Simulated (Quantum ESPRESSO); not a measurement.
# Magnetic state of MnCoO3 from several starts

Wanted: the moments of MnCoO3 and the energy of each order that was tried.

Calculated with Quantum ESPRESSO 7.5; LDA; plane waves with GBRV 1.5 LDA potentials, no spin-orbit coupling.

## 1. The structure

It takes space group R-3 (No. 148, trigonal). Conventional cell: a = 4.926 Å, b = 4.926 Å, c = 13.734 Å, α = 90.00°, β = 90.00°, γ = 120.00°. Nearest to Mn lie 6 O at 1.90 to 1.93 Å. Co has 6 O at 1.99 to 2.17 Å nearest. O has 2 Mn at 1.90 to 1.93 Å and 2 Co at 1.99 to 2.17 Å nearest. Farther neighbours and most contacts between anions are not listed.

The cell comes from Materials Project 2023-11-01, a database of computed structures, and need not be the stable phase.

## 2. Run 1, typed as ferro ++++

The signs are those of the starting moments on the seeded atoms, the atoms that are given a moment.

Contents of pw.in:

```
&CONTROL
  calculation = 'scf'
  prefix = 'pwscf'
  outdir = './tmp'
  pseudo_dir = './pseudo'
  disk_io = 'nowf'
/
&SYSTEM
  ibrav = 0
  nat = 10
  ntyp = 3
  ecutwfc = 40
  ecutrho = 280
  nbnd = 72
  occupations = 'smearing'
  smearing = 'fd'
  degauss = 0.00367493
  nspin = 2
  starting_magnetization(1) = 0.3
  starting_magnetization(2) = 0.1765
  starting_magnetization(3) = 0
/
&ELECTRONS
  conv_thr = 2d-08
  electron_maxstep = 150
  mixing_beta = 0.3
/
ATOMIC_SPECIES
Mn     54.9380 mn_lda_v1.5.uspp.F.UPF
Co     58.9332 co_lda_v1.2.uspp.F.UPF
O      15.9990 o_lda_v1.2.uspp.F.UPF
CELL_PARAMETERS angstrom
   2.4629624496    1.4219920333    4.5779517513
  -2.4629624496    1.4219920333    4.5779517513
   0.0000000000   -2.8439840666    4.5779517513
ATOMIC_POSITIONS crystal
Mn      0.1579004700    0.1579004700    0.1579004700
Mn      0.8420995300    0.8420995300    0.8420995300
Co      0.3575765300    0.3575765300    0.3575765300
Co      0.6424234700    0.6424234700    0.6424234700
O       0.9468011200    0.5611167400    0.2256569800
O       0.2256569800    0.9468011200    0.5611167400
O       0.5611167400    0.2256569800    0.9468011200
O       0.0531988800    0.4388832600    0.7743430200
O       0.4388832600    0.7743430200    0.0531988800
O       0.7743430200    0.0531988800    0.4388832600
K_POINTS automatic
6 6 6 0 0 0
```

Run with:

```console
> OMP_NUM_THREADS=1 mpirun -n 4 pw.x -nk 4 -in pw.in > pw.out
```

What it wrote:

```text
Program PWSCF v.7.5 starts

     Message from routine setup:
     using ibrav=0 with symmetry is DISCOURAGED, use correct ibrav instead

     K-points division:     npool     =       4
     Subspace diagonalization in iterative solution of the eigenvalue problem:

     G-vector sticks info
     --------------------
     sticks:   dense  smooth     PW     G-vecs:    dense   smooth      PW
     Sum        1885    1083    331                51401    22277    3769

     Using Slab Decomposition

     bravais-lattice index     =            0
     lattice parameter (alat)  =      10.1845  a.u.
     unit-cell volume          =     649.1933 (a.u.)^3
     number of atoms/cell      =           10
     number of atomic types    =            3
     number of electrons       =       100.00
     number of Kohn-Sham states=           72
     kinetic-energy cutoff     =      40.0000  Ry
     charge density cutoff     =     280.0000  Ry
     scf convergence threshold =      2.0E-08
     mixing beta               =       0.3000
     number of iterations used =            8  plain     mixing
     Exchange-correlation= SLA  PZ   NOGX NOGC
                           (   1   1   0   0   0   0   0)

     celldm(1)=  10.184535  celldm(2)=   0.000000  celldm(3)=   0.000000
     celldm(4)=   0.000000  celldm(5)=   0.000000  celldm(6)=   0.000000

     crystal axes: (cart. coord. in units of alat)
               a(1) = (   0.456999   0.263849   0.849433 )
               a(2) = (  -0.456999   0.263849   0.849433 )
               a(3) = (   0.000000  -0.527697   0.849433 )

     reciprocal axes: (cart. coord. in units 2 pi/alat)
               b(1) = (  1.094094  0.631675  0.392419 )
               b(2) = ( -1.094094  0.631675  0.392419 )
               b(3) = (  0.000000 -1.263351  0.392419 )

     PseudoPot. # 1 for Mn read from file:
     mn_lda_v1.5.uspp.F.UPF
     Pseudo is Ultrasoft + core correction, Zval = 15.0
     Generated by new atomic code, or converted to UPF format
     Using radial grid of  859 points,  6 beta functions with:
                l(1) =   0
                l(2) =   0
                l(3) =   1
                l(4) =   1
                l(5) =   2
                l(6) =   2
     Q(r) pseudized with  8 coefficients,  rinner =    0.950   0.950   0.950
                                                       0.950   0.950

     PseudoPot. # 2 for Co read from file:
     co_lda_v1.2.uspp.F.UPF
     Pseudo is Ultrasoft + core correction, Zval = 17.0
     Generated by new atomic code, or converted to UPF format
     Using radial grid of  863 points,  6 beta functions with:
                l(1) =   0
                l(2) =   0
                l(3) =   1
                l(4) =   1
                l(5) =   2
                l(6) =   2
     Q(r) pseudized with  8 coefficients,  rinner =    1.200   1.200   1.200
                                                       1.200   1.200

     PseudoPot. # 3 for O  read from file:
     o_lda_v1.2.uspp.F.UPF
     Pseudo is Ultrasoft + core correction, Zval =  6.0
     Generated by new atomic code, or converted to UPF format
     Using radial grid of  737 points,  5 beta functions with:
                l(1) =   0
                l(2) =   0
                l(3) =   1
                l(4) =   1
                l(5) =   2
     Q(r) pseudized with  8 coefficients,  rinner =    0.900   0.900   0.900
                                                       0.900   0.900

     atomic species   valence    mass     pseudopotential
     Mn               15.00    54.93800     Mn( 1.00)
     Co               17.00    58.93320     Co( 1.00)
     O                 6.00    15.99900     O ( 1.00)

     Starting magnetic structure
     atomic species   magnetization
     Mn              0.300
     Co              0.176
     O               0.000

      6 Sym. Ops., with inversion, found

   Cartesian axes

     site n.     atom                  positions (alat units)
         1        Mn     tau(   1) = (   0.0000000  -0.0000000   0.4023774  )
         2        Mn     tau(   2) = (  -0.0000000   0.0000000   2.1459202  )
         3        Co     tau(   3) = (  -0.0000000   0.0000000   0.9112114  )
         4        Co     tau(   4) = (  -0.0000000   0.0000000   1.6370862  )
         5        O      tau(   5) = (   0.1762575   0.2787835   1.4725548  )
         6        O      tau(   6) = (  -0.3295623   0.0132517   1.4725548  )
         7        O      tau(   7) = (   0.1533049  -0.2920352   1.4725548  )
         8        O      tau(   8) = (  -0.1762575  -0.2787835   1.0757427  )
         9        O      tau(   9) = (  -0.1533049   0.2920352   1.0757427  )
        10        O      tau(  10) = (   0.3295623  -0.0132517   1.0757427  )

     number of k points=    40  Fermi-Dirac smearing, width (Ry)=  0.0037
                       cart. coord. in units 2pi/alat
        k(    1) = (   0.0000000   0.0000000   0.0000000), wk =   0.0046296
        k(    2) = (   0.0000000  -0.2105584   0.0654031), wk =   0.0277778
        k(    3) = (   0.0000000  -0.4211169   0.1308063), wk =   0.0277778
        k(    4) = (  -0.0000000   0.6316753  -0.1962094), wk =   0.0138889
        k(    5) = (  -0.1823490  -0.1052792   0.1308063), wk =   0.0277778
        [... 35 further k-points ...]

     Dense  grid:    51401 G-vectors     FFT dimensions: (  60,  60,  60)

     Smooth grid:    22277 G-vectors     FFT dimensions: (  45,  45,  45)

     Check: negative core charge=   -0.000043
     Generating pointlists ...
     new r_m :   0.1453 (alat units)  1.4795 (a.u.) for type    1
     new r_m :   0.1520 (alat units)  1.5485 (a.u.) for type    2
     new r_m :   0.1453 (alat units)  1.4795 (a.u.) for type    3

     Initial potential from superposition of free atoms

     starting charge      96.9998, renormalised to     100.0000
     Starting wfcs are   76 randomized atomic wfcs

     Self-consistent Calculation

     iteration #  1     ecut=    40.00 Ry     beta= 0.30
     Davidson diagonalization with overlap
     ethr =  1.00E-02,  avg # of iterations =  4.3

     total energy              =   -1210.16393111 Ry
     estimated scf accuracy    <      10.71151710 Ry

     total magnetization       =    12.44 Bohr mag/cell
     absolute magnetization    =    12.48 Bohr mag/cell

     iteration #  2     ecut=    40.00 Ry     beta= 0.30
     Davidson diagonalization with overlap
     ethr =  1.00E-02,  avg # of iterations =  2.0

     total energy              =   -1211.73455372 Ry
     estimated scf accuracy    <       5.77547017 Ry

     total magnetization       =     7.77 Bohr mag/cell
     absolute magnetization    =     8.11 Bohr mag/cell

     iteration #  3     ecut=    40.00 Ry     beta= 0.30
     Davidson diagonalization with overlap
     ethr =  5.78E-03,  avg # of iterations =  1.0

     total energy              =   -1212.21098948 Ry
     estimated scf accuracy    <      15.00853864 Ry

     total magnetization       =    11.84 Bohr mag/cell
     absolute magnetization    =    11.88 Bohr mag/cell

     [... further iterations left out ...]

     iteration # 12     ecut=    40.00 Ry     beta= 0.30
     Davidson diagonalization with overlap
     ethr =  3.43E-08,  avg # of iterations =  1.3

     total energy              =   -1212.84129978 Ry
     estimated scf accuracy    <       0.00000161 Ry

     total magnetization       =    11.86 Bohr mag/cell
     absolute magnetization    =    11.90 Bohr mag/cell

     iteration # 13     ecut=    40.00 Ry     beta= 0.30
     Davidson diagonalization with overlap
     ethr =  1.61E-09,  avg # of iterations =  2.0

     total energy              =   -1212.84130013 Ry
     estimated scf accuracy    <       0.00000146 Ry

     total magnetization       =    11.86 Bohr mag/cell
     absolute magnetization    =    11.90 Bohr mag/cell

     iteration # 14     ecut=    40.00 Ry     beta= 0.30
     Davidson diagonalization with overlap
     ethr =  1.46E-09,  avg # of iterations =  1.2

     total energy              =   -1212.84130026 Ry
     estimated scf accuracy    <       0.00000011 Ry

     total magnetization       =    11.86 Bohr mag/cell
     absolute magnetization    =    11.90 Bohr mag/cell

     iteration # 15     ecut=    40.00 Ry     beta= 0.30
     Davidson diagonalization with overlap
     ethr =  1.14E-10,  avg # of iterations =  1.5

     Magnetic moment per site  (integrated on atomic sphere of radius R)
     atom   1 (R=0.145)  charge= 11.7441  magn=  2.3761
     atom   2 (R=0.145)  charge= 11.7441  magn=  2.3761
     atom   3 (R=0.152)  charge= 14.2466  magn=  2.4592
     atom   4 (R=0.152)  charge= 14.2466  magn=  2.4592
     atom   5 (R=0.145)  charge=  5.2149  magn=  0.1713
     atom   6 (R=0.145)  charge=  5.2149  magn=  0.1713
     atom   7 (R=0.145)  charge=  5.2149  magn=  0.1713
     atom   8 (R=0.145)  charge=  5.2149  magn=  0.1713
     atom   9 (R=0.145)  charge=  5.2149  magn=  0.1713
     atom  10 (R=0.145)  charge=  5.2149  magn=  0.1713

     End of self-consistent calculation

     [... lines left out ...]
     the Fermi energy is    11.4808 ev

!    total energy              =   -1212.84130029 Ry
     estimated scf accuracy    <          6.5E-09 Ry
     smearing contrib. (-TS)   =      -0.00574594 Ry
     internal energy E=F+TS    =   -1212.83555435 Ry

     The total energy is F=E-TS. E is the sum of the following terms:
     one-electron contribution =    -667.49322533 Ry
     hartree contribution      =     384.87833851 Ry
     xc contribution           =    -159.77019079 Ry
     ewald contribution        =    -770.45047673 Ry

     total magnetization       =    11.86 Bohr mag/cell
     absolute magnetization    =    11.90 Bohr mag/cell

     convergence has been achieved in  15 iterations

=------------------------------------------------------------------------------=
   JOB DONE.
=------------------------------------------------------------------------------=
```

Run time: 3.6 min. Hardware: 4 MPI ranks of Intel Xeon Platinum 8259CL at 2.50GHz (Skylake/Cascade Lake), shared host; peak memory 0.78 GiB; 14 min of CPU time.

Spin moment in the atom's sphere by atom:

| atom | spin moment in the atom's sphere (μB) |
| --- | --- |
| Mn1 | 2.38 |
| Mn2 | 2.38 |
| Co3 | 2.46 |
| Co4 | 2.46 |
| O5 | 0.17 |
| O6 | 0.17 |
| O7 | 0.17 |
| O8 | 0.17 |
| O9 | 0.17 |
| O10 | 0.17 |

This step gave:

```yaml
smearing_term_ts: 0.07818 eV
magnetization: 11.86 μB
absolute_magnetization: 11.9 μB
final_state: ferromagnetic
```

(Part 1 of 3 ends here.)

[Logs and program files are shortened in this print: banners, set-up blocks, solver, clock and traceback lines can be left out without a mark of their own.]

[Logs are printed without paths, hosts, clocks, repeated set-up lines and the standing remarks that a program may print on its own settings, such as how far it seeks lower states.]

[Hosts, paths, dates, database ids (printed as entryN), source tags and the programs' standing remarks are cut or masked in the printed files.]

[Where a cell is said to come from a database of computed structures, the database is the Materials Project.]
